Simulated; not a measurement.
# Preparing MgO (Fm-3m) as a host crystal, part 2 of 2

Before any defect goes in: MgO (Fm-3m) at rest, and how it screens a charge.

Plane-wave PAW DFT, PBEsol; relaxation of the host's cell and atoms; PAW set soft_1 (the session's first sound run).

So far, mean electronic dielectric tensor: step 3 (dielectric tensors of the host) 3.24.

### Step 5. Defect free supercell at the zone centre

Level of this step: plane-wave PAW DFT, PBEsol; single point of the defect-free host, a test of the k-point sampling; PAW set soft_1.

The supercell is run at the zone centre, to see how far that sampling misses the dense mesh.

System of this step: MgO (Fm-3m). The cell holds 72 atoms: 36 Mg and 36 O. Its edges and angles: a = 8.941 Å, b = 8.941 Å, c = 11.921 Å, α = 60.0°, β = 60.0°, γ = 60.0°.

The input, pristine.sampling_gamma/input.yaml:

```yaml
crystal:
  lattice:
    - [0.0, 6.3222985609, 6.3222985609]
    - [6.3222985609, 0.0, 6.3222985609]
    - [8.4297314145, 8.4297314145, 0.0]
  atoms:
    - { symbol: Mg, position: [0.0, 0.0, 0.0] }
    - { symbol: O, position: [0.1666666667, 0.1666666667, 0.125] }
    - { symbol: Mg, position: [0.0, 0.0, 0.25] }
    - { symbol: O, position: [0.1666666667, 0.1666666667, 0.375] }
    - { symbol: Mg, position: [0.0, 0.0, 0.5] }
    - { symbol: O, position: [0.1666666667, 0.1666666667, 0.625] }
    - { symbol: Mg, position: [0.0, 0.0, 0.75] }
    - { symbol: O, position: [0.1666666667, 0.1666666667, 0.875] }
    - { symbol: Mg, position: [0.0, 0.3333333333, 0.0] }
    - { symbol: O, position: [0.1666666667, 0.5, 0.125] }
    - { symbol: Mg, position: [0.0, 0.3333333333, 0.25] }
    - { symbol: O, position: [0.1666666667, 0.5, 0.375] }
    - { symbol: Mg, position: [0.0, 0.3333333333, 0.5] }
    - { symbol: O, position: [0.1666666667, 0.5, 0.625] }
    - { symbol: Mg, position: [0.0, 0.3333333333, 0.75] }
    - { symbol: O, position: [0.1666666667, 0.5, 0.875] }
    - { symbol: Mg, position: [0.0, 0.6666666667, 0.0] }
    - { symbol: O, position: [0.1666666667, 0.8333333333, 0.125] }
    - { symbol: Mg, position: [0.0, 0.6666666667, 0.25] }
    - { symbol: O, position: [0.1666666667, 0.8333333333, 0.375] }
    - { symbol: Mg, position: [0.0, 0.6666666667, 0.5] }
    - { symbol: O, position: [0.1666666667, 0.8333333333, 0.625] }
    - { symbol: Mg, position: [0.0, 0.6666666667, 0.75] }
    - { symbol: O, position: [0.1666666667, 0.8333333333, 0.875] }
    - { symbol: Mg, position: [0.3333333333, 0.0, 0.0] }
    - { symbol: O, position: [0.5, 0.1666666667, 0.125] }
    - { symbol: Mg, position: [0.3333333333, 0.0, 0.25] }
    - { symbol: O, position: [0.5, 0.1666666667, 0.375] }
    - { symbol: Mg, position: [0.3333333333, 0.0, 0.5] }
    - { symbol: O, position: [0.5, 0.1666666667, 0.625] }
    - { symbol: Mg, position: [0.3333333333, 0.0, 0.75] }
    - { symbol: O, position: [0.5, 0.1666666667, 0.875] }
    - { symbol: Mg, position: [0.3333333333, 0.3333333333, 0.0] }
    - { symbol: O, position: [0.5, 0.5, 0.125] }
    - { symbol: Mg, position: [0.3333333333, 0.3333333333, 0.25] }
    - { symbol: O, position: [0.5, 0.5, 0.375] }
    - { symbol: Mg, position: [0.3333333333, 0.3333333333, 0.5] }
    - { symbol: O, position: [0.5, 0.5, 0.625] }
    - { symbol: Mg, position: [0.3333333333, 0.3333333333, 0.75] }
    - { symbol: O, position: [0.5, 0.5, 0.875] }
    - { symbol: Mg, position: [0.3333333333, 0.6666666667, 0.0] }
    - { symbol: O, position: [0.5, 0.8333333333, 0.125] }
    - { symbol: Mg, position: [0.3333333333, 0.6666666667, 0.25] }
    - { symbol: O, position: [0.5, 0.8333333333, 0.375] }
    - { symbol: Mg, position: [0.3333333333, 0.6666666667, 0.5] }
    - { symbol: O, position: [0.5, 0.8333333333, 0.625] }
    - { symbol: Mg, position: [0.3333333333, 0.6666666667, 0.75] }
    - { symbol: O, position: [0.5, 0.8333333333, 0.875] }
    - { symbol: Mg, position: [0.6666666667, 0.0, 0.0] }
    - { symbol: O, position: [0.8333333333, 0.1666666667, 0.125] }
    - { symbol: Mg, position: [0.6666666667, 0.0, 0.25] }
    - { symbol: O, position: [0.8333333333, 0.1666666667, 0.375] }
    - { symbol: Mg, position: [0.6666666667, 0.0, 0.5] }
    - { symbol: O, position: [0.8333333333, 0.1666666667, 0.625] }
    - { symbol: Mg, position: [0.6666666667, 0.0, 0.75] }
    - { symbol: O, position: [0.8333333333, 0.1666666667, 0.875] }
    - { symbol: Mg, position: [0.6666666667, 0.3333333333, 0.0] }
    - { symbol: O, position: [0.8333333333, 0.5, 0.125] }
    - { symbol: Mg, position: [0.6666666667, 0.3333333333, 0.25] }
    - { symbol: O, position: [0.8333333333, 0.5, 0.375] }
    - { symbol: Mg, position: [0.6666666667, 0.3333333333, 0.5] }
    - { symbol: O, position: [0.8333333333, 0.5, 0.625] }
    - { symbol: Mg, position: [0.6666666667, 0.3333333333, 0.75] }
    - { symbol: O, position: [0.8333333333, 0.5, 0.875] }
    - { symbol: Mg, position: [0.6666666667, 0.6666666667, 0.0] }
    - { symbol: O, position: [0.8333333333, 0.8333333333, 0.125] }
    - { symbol: Mg, position: [0.6666666667, 0.6666666667, 0.25] }
    - { symbol: O, position: [0.8333333333, 0.8333333333, 0.375] }
    - { symbol: Mg, position: [0.6666666667, 0.6666666667, 0.5] }
    - { symbol: O, position: [0.8333333333, 0.8333333333, 0.625] }
    - { symbol: Mg, position: [0.6666666667, 0.6666666667, 0.75] }
    - { symbol: O, position: [0.8333333333, 0.8333333333, 0.875] }
basis:
  ecutwfc: 420
  xc_grid: 2
hamiltonian:
  xc: pbesol
  pseudopotentials: { kind: paw, paw: { folder: soft_1 }, xc_functional: pbe }
kpoints:
  mp_grid: { grid: [1, 1, 1] }
scf:
  occupations: { method: fermi_dirac, width: 0.01 }
  max_iter: 100
  lower_state_search: "off"
checkpoint:
  write: "../pristine.sampling_gamma.run"
  compress: false
  write_wavefunctions: false
  write_every: 100000
```

Run with:

```sh
dft run input.yaml --threads 32 --pin off --max-ram 84787MiB --backend cuda --events-out ev --progress --plain --runs-dir out --max-vram 78GiB
```

Numbers of over 12 decimals in the logs are rounded to 6 here.

What it wrote:

```text
[...]
GPU FFT provider: cuFFT
GPU libraries: cuBLAS 13.8.1, cuFFT 12.4.0, cuSOLVER 12.3.2
[...]
Crystal: 72 atoms, lattice volume = 673.897 Å³
Basis set: ecut = 420 eV, 13123 PW (Γ), exchange–correlation on 120×120×160 points (8 copies of the dense FFT grid, shifted against one another)
Bands: 360, of which v1, the nominal top of the filled ones, is band 288 counted from 1 (287 counted from 0)
Symmetry: 144 space group operations
[...]
k-points: 1
[...]
GPU buffer pool allocated for 288000 grid points (all kernels)
[...]
SCF iter   1: F=—  HF=-89129.615788 eV  |Δ(HF+E_count)|=         —  Δρ=7.10e-2  dr2=1.71e1  Hψ=1497
[...]
SCF iter   4: F=—  HF=-89129.626363 eV  |Δ(HF+E_count)|=   2.96e-2  Δρ=2.80e-3  dr2=4.58e-2  Hψ=443
automatic band count: iteration 4 solves 333 bands in place of 360: the levels show a gap, and the empty bands left out lie too high to hold charge; the band table lists the bands solved (type scf.n_extra_bands for more)
SCF iter   5: F=—  HF=-89129.625462 eV  |Δ(HF+E_count)|=   9.01e-4  Δρ=5.98e-4  dr2=1.25e-3  Hψ=443
[...]
SCF iter   8: F=-89129.624181 eV  HF=-89129.624181 eV  |Δ(HF+E_count)|=   1.77e-7  Δρ=1.61e-6  dr2=1.62e-8  Hψ=877
SCF 1 converged in 8 iterations: F = -89129.624181 eV  dr2 = 1.62e-8
[...]
SCF converged after 8 iterations
Free energy (F): -89129.624181 eV
[...]
Internal energy: -89129.624181 eV  (E = F + TS)
E sigma→0 (E₀):  -89129.624181 eV
Fermi energy:    10.258547 eV
[...]
```

It took 2 s on 1 × NVIDIA GB200 with 32 threads of Arm Neoverse V2, shared host; peak memory 0.98 GiB.

### Step 6. Defect free supercell at the quarter point

The supercell is run at one point off the zone centre, to see how far that sampling misses the dense mesh.

pristine.sampling_quarter/input.yaml, as its differences from pristine.sampling_gamma/input.yaml of step 5:

```diff
@@ -85,3 +85,3 @@
 kpoints:
-  mp_grid: { grid: [1, 1, 1] }
+  mp_grid: { grid: [1, 1, 1], shift: [0.25, 0.25, 0.25] }
 scf:
@@ -91,3 +91,3 @@
 checkpoint:
-  write: "../pristine.sampling_gamma.run"
+  write: "../pristine.sampling_quarter.run"
   compress: false
```

What it wrote:

```text
[...]
GPU FFT provider: cuFFT
GPU libraries: cuBLAS 13.8.1, cuFFT 12.4.0, cuSOLVER 12.3.2
[...]
Crystal: 72 atoms, lattice volume = 673.897 Å³
Basis set: ecut = 420 eV, 13123 PW (Γ), exchange–correlation on 120×120×160 points (8 copies of the dense FFT grid, shifted against one another)
Bands: 360, of which v1, the nominal top of the filled ones, is band 288 counted from 1 (287 counted from 0)
Symmetry: 144 space group operations
[...]
k-points: 1
[...]
GPU buffer pool allocated for 288000 grid points (all kernels)
[...]
SCF iter   1: F=—  HF=-89130.990973 eV  |Δ(HF+E_count)|=         —  Δρ=7.12e-2  dr2=1.71e1  Hψ=1501
[...]
SCF iter   8: F=-89130.871353 eV  HF=-89130.871353 eV  |Δ(HF+E_count)|=   2.23e-8  Δρ=6.41e-7  dr2=2.64e-9  Hψ=868
SCF 1 converged in 8 iterations: F = -89130.871353 eV  dr2 = 2.64e-9
[...]
SCF converged after 8 iterations
Free energy (F): -89130.871353 eV
[...]
Internal energy: -89130.871353 eV  (E = F + TS)
E sigma→0 (E₀):  -89130.871353 eV
Fermi energy:    10.420687 eV
[...]
```

The job ended after 1.6 s (1 × NVIDIA GB200 with 32 threads; peak memory 1.2 GiB).

### Step 7. What came out

```yaml
primitive_cell_vectors_lengths: 2.980, 2.980, 2.980 Å
electronic_dielectric_constant: 3.24
static_dielectric_constant: 10.37
gap_on_the_k_mesh_of_the_response_run_pbesol: 4.62 eV
energy_an_atom_at_the_zone_centre_alone_less_that_on_the_dense_mesh: 0.026 eV
energy_an_atom_at_one_point_at_less_that_on_the_dense_mesh: 0.008 eV
```

**Reading.** Step 2: The cell grew by 1.5 % in volume. The k-mesh can miss the band edges, so this gap is an upper bound at this level. All at zero temperature.

Computed beside measured:

| quantity | measured | PBEsol |
| --- | --- | --- |
| lattice constant a (Å) | 4.212 | 4.215 (+0.1 %) |
| ε∞ (mean of the tensor) | 2.95 | 3.24 (+10.0 %) |

Measured values from pmc:4977526 (2016) and arxiv:0704.2267 (2007).

Verdict: The lattice constant a is off by +0.1 %: good agreement. The ε∞ is off by +10.0 %: fair agreement. The grades are ours: good and fair within 0.7 and 1.5 % for the lattice constant a and 7 and 18 % for the ε∞. For lattice constants the calculation has a static lattice, without zero-point motion or thermal expansion.

[Logs are printed without paths, hosts, clocks, repeated set-up lines and the standing remarks that a program may print on its own settings, such as how far it seeks lower states.]

[Hosts, paths, dates, database ids (printed as entryN), source tags and the programs' standing remarks are cut or masked in the printed files.]

[Runs of the host that timed out are not shown.]

[For some hosts the program warned that the k-mesh of the response run may be too coarse for force constants and the static dielectric constant; such warnings are not always shown.]
